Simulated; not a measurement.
# Bands by layer and vacuum level of monolayer SnBi2Te4, part 4 of 4

Wanted: the bands by layer, the work function or ionisation potential, and valence spectra of monolayer SnBi2Te4.

DFT, PBEsol, plane-wave PAW, default files, scalar-relativistic (the session's first sound run).

So far, gap on the k-mesh (eV): step 3 (relaxation, PBEsol) 0.612; step 4 (bands by layer, PBEsol) 0.612; step 5 (with spin–orbit coupling, PBEsol spin-orbit) 0.156; step 6 (core levels by total-energy differences, PBEsol) 0.612.

## 7. Density and potential on the grid

The density, the localisation function and the potential are written on the grid, to look at the bonding.

The input, input.yaml:

```yaml
crystal:
  lattice:
    - [4.4390673413, 3.0e-10, 0.0]
    - [-2.2195336709, 3.8443450866, 0.0]
    - [0.0, 0.0, 26.2217464644]
  atoms:
    - { symbol: Te, position: [0.6666666667, 0.3333333333, 0.7051756335] }
    - { symbol: Bi, position: [0.0, 0.0, 0.6423226166] }
    - { symbol: Te, position: [0.3333333333, 0.6666666667, 0.5673149931] }
    - { symbol: Sn, position: [0.6666666667, 0.3333333333, 0.5] }
    - { symbol: Te, position: [0.0, 0.0, 0.4326850069] }
    - { symbol: Bi, position: [0.3333333333, 0.6666666667, 0.3576773834] }
    - { symbol: Te, position: [0.6666666667, 0.3333333333, 0.2948243665] }
kpoints:
  mp_grid: { grid: [6, 6, 1] }
scf:
  occupations: { method: fermi_dirac, width: 0.02 }
  n_extra_bands: 8
hamiltonian:
  xc: pbesol
  pseudopotentials: { kind: paw }
output:
  forces: true
  write_density: true
  write_potential: true
  elf: true
  volumetric_format: npy
```

The run is started by

```
$ dft run input.yaml --threads 4 --pin off --max-ram 12288MiB --backend cpu --events-out ev --progress --plain --runs-dir out
```

Numbers of over 12 decimals in the logs are rounded to 6 here.

Log:

```text
[...]
Crystal: 7 atoms, lattice volume = 447.482 Å³
Basis set: ecut = 420 eV, 8793 PW (Γ), exchange–correlation on 60×60×360 points (8 copies of the dense FFT grid, shifted against one another)
Bands: 62, of which v1, the nominal top of the filled ones, is band 54 counted from 1 (53 counted from 0)
Symmetry: 12 space group operations
[...]
k-points: 7 of 36
[...]
SCF iter   1: F=—  HF=-58041.328347 eV  |F-HF|=—  |Δ(HF+E_count)|=         —  Δρ=1.93e-3  dr2=8.80e-2  ethr=1.77e-3  ⟨swp⟩=10.4  Hψ=1999  notcnv=0
[...]
SCF iter   8: F=-58041.319065 eV  HF=-58041.319065 eV  |F-HF|=1.14e-9  |Δ(HF+E_count)|=   9.21e-8  Δρ=2.02e-6  dr2=3.65e-8  ethr=9.26e-11  ⟨swp⟩=16.3  Hψ=3702  notcnv=0
SCF 1 converged in 8 iterations: F = -58041.319065 eV  dr2 = 3.65e-8
[...]
SCF converged after 8 iterations
Free energy (F): -58041.319065 eV
[...]
Internal energy: -58041.319065 eV  (E = F + TS)
E sigma→0 (E₀):  -58041.319065 eV
Entropy (-TS):   -0.000000 eV (-0.000 meV/atom)
Fermi energy:    2.273147 eV
[...]
--- Forces (eV/Å), atoms counted from 1 ---
  atom   1  Te     0.00000000     0.00000000     0.10541306
  atom   2  Bi     0.00000000    -0.00000000     0.06646062
  atom   3  Te    -0.00000000     0.00000000     0.04327123
  atom   4  Sn     0.00000000     0.00000000     0.00000000
  atom   5  Te     0.00000000    -0.00000000    -0.04327123
  atom   6  Bi    -0.00000000     0.00000000    -0.06646062
  atom   7  Te    -0.00000000    -0.00000000    -0.10541306
  max |Σ_I F_I| component: 1.85e-17 eV/Å
--- Band table (eV; the first three rows and the last of 7) ---
  k-point 0: bands = [... 50 lower, 1.1502, 1.1502, 1.1540, 1.6047, 2.5700, 3.1685, 3.1685, 3.5272, ... 4 higher]
  k-point 1: bands = [... 50 lower, 1.1096, 1.2901, 1.5798, 1.8676, 3.0991, 3.5386, 3.7437, 3.9114, ... 4 higher]
  k-point 2: bands = [... 50 lower, 0.6651, 0.9630, 1.1923, 1.8716, 3.2195, 3.8322, 4.1618, 4.3340, ... 4 higher]
  k-point 6: bands = [... 50 lower, 0.2096, 1.2293, 1.2293, 1.9581, 4.0344, 4.0344, 4.2570, 5.2397, ... 4 higher]
```

Elapsed: 4.5 s, on 4 threads of Arm Neoverse V1, shared host; peak memory 1.1 GiB.

Electrostatic potential energy in the ca plane at fractional y = 0.333, with atoms of Te and Sn within 0.2 Å of it. With pseudopotentials it is smooth inside the atoms' cores, unlike the true potential.

Values in eV, 7 rows by 16 columns, each cell a mean:
```
  7   7   4  -7  -1   4   5   4  -3  -5   4   5   4   1  -8   2
  7   7  -3   6  -6   5   6   3  -6  -2   1   6   6  -6   9  -6
  7   7  -4  16  -4   5   6   3  -1   5   0   6   6  -7  19  -6
  7   7   2 -10  -5   5   6   4  -8 -10   3   6   5  -2 -10  -2
  7   7   6   3   3   2   4   3   3   3   3   4   3   3   3   6
  7   7   7   6   2  -1   2   1   5   5   2   2   0   1   6   7
  7   7   7   5   3   1   3   2   4   4   3   3   1   2   5   6
```
Columns run along c (16.0 Å, from fractional 0.16 to 0.77 of the cell; values clipped at the 3rd and 97th percentile), rows up along a (4.4 Å). Atoms in or near the plane, at fractional coordinates: Te at (0.71, 0.67), Sn at (0.50, 0.67), Te at (0.29, 0.67).

ELF in the ca plane at fractional y = 0.333, with atoms of Te and Sn within 0.2 Å of it. It is the smooth field of the valence electrons, not physical close to the nuclei.

Ten even steps from '0' (0.00) to '9' (0.80), each cell a mean:
```
00000000000001257887777532123444433333444321
00000000000002479976567741011223344443322110
00000000000013689862135752000013431134310000
00000000000013699840114662000013410014310000
00000000000013699851025662000013420024310000
00000000000012589974346751000123432234321100
00000000000001368987677631112333344443333211
00000000000000135677765432224565433334565432
00000000000000001233433333346777531125777643
00000000000000000001122343346777631125777643
00000000000000000011222333346777531125777643
00000000000000013456654333235676432234677532
```
Columns run along c (16.0 Å, from fractional 0.02 to 0.63 of the cell), rows up along a (4.4 Å). Atoms in or near the plane, at fractional coordinates: Sn at (0.50, 0.67), Te at (0.29, 0.67).

Valence density in the ca plane at fractional y = 0.333, with atoms of Te and Sn within 0.2 Å of it. It is the smooth field of the valence electrons, not physical close to the nuclei.

Ten steps, logarithmic in the rise over the least value, from '0' (0 e/Å³) to '9' (15 e/Å³), each cell a mean:
```
00000000000000000112222111001111112211111100
00000000000000001234442210000011234432110000
00000000000000001257874210000001357763100000
00000000000000001369985210000001379974100000
00000000000000001358984210000001368863100000
00000000000000001246653210000001246642100000
00000000000000000123332110000011123321111000
00000000000000000011111111111111111111111111
00000000000000000000111111111121110011122111
00000000000000000000001122112221110011122211
00000000000000000000011111112221110011122211
00000000000000000001111111111111111111111111
```
Columns run along c (16.0 Å, from fractional 0.02 to 0.63 of the cell), rows up along a (4.4 Å). Atoms in or near the plane, at fractional coordinates: Sn at (0.50, 0.67), Te at (0.29, 0.67).

## 8. Summary of results

| Quantity | Value |
| --- | --- |
| ionisation potential | 5.21 eV |
| electron affinity (Kohn–Sham) | 4.72 eV |
| Te core shifts among the listed atoms, from the last listed one | -0.17 to +0.00 eV |

The valence top of monolayer SnBi2Te4 lies 5.21 eV below the vacuum and the lowest empty level 4.72 eV without spin–orbit coupling (5.12 and 5.11 eV with it). The gap on the path is indirect, from a point between K and Γ to Γ; with spin–orbit coupling it is indirect, from a point between Γ and M to a point between K and Γ, 0.01 eV. Core shifts: Te -0.17 to +0.00 eV. Among the sites run, the most bound Te 3d level is that of Te3 (layer 3), bonded to 3 Sn and 3 Bi; the least bound, 0.17 eV shallower, that of Te1 (layer 1), bonded to 3 Bi. These are excitation energies with the electron kept in the cell, so its attraction to the hole, which differs by site, enters the order. At 21.2 eV the valence spectrum has its highest listed peaks within 10.8 eV at 0.8 eV (Te 5p), 1.9 eV (Te 5p), 2.6 eV (Te 5p), 3.0 eV (Te 5p) and 3.7 eV (Te 5p). At 1486.7 eV the valence spectrum has its highest listed peaks within 13 eV at 0.8 eV (Te 5p), 1.9 eV (Te 5p), 9.7 eV (Te 5s), 10.5 eV (Te 5s) and 11.2 eV (Te 5s), and the deeper Bi 5d line at 22.7 eV is higher still (without the spin–orbit splitting that a measurement shows). The shell named is the one with most of the intensity, cross sections included, not always the one with most states there. With spin-orbit coupling on, the ionisation potential moves from 5.21 to 5.12 eV. The structure comes from a computed Materials Project entry, not from a measurement. The in-plane lattice is the parent's, not this functional's own, and band edges are sensitive to such strain. Where the k-mesh misses a band edge that the path finds, ionisation potential and affinity are moved to the path's edges (steps: bands and soc). Semilocal functionals put filled localised shells such as Bi 5d too near the top of the filled states. The affinity uses the Kohn–Sham gap, which is too small, so the true affinity is lower and the true ionisation potential usually higher.

[Logs are printed without paths, hosts, clocks, repeated set-up lines and the standing remarks that a program may print on its own settings, such as how far it seeks lower states.]

[Hosts, paths, dates, database ids (printed as entryN), source tags and the programs' standing remarks are cut or masked in the printed files.]

[Maps of the electrostatic potential energy from the program leave out the sawtooth potential of an applied field or a dipole correction, so their vacuum need not be flat; work functions include it.]
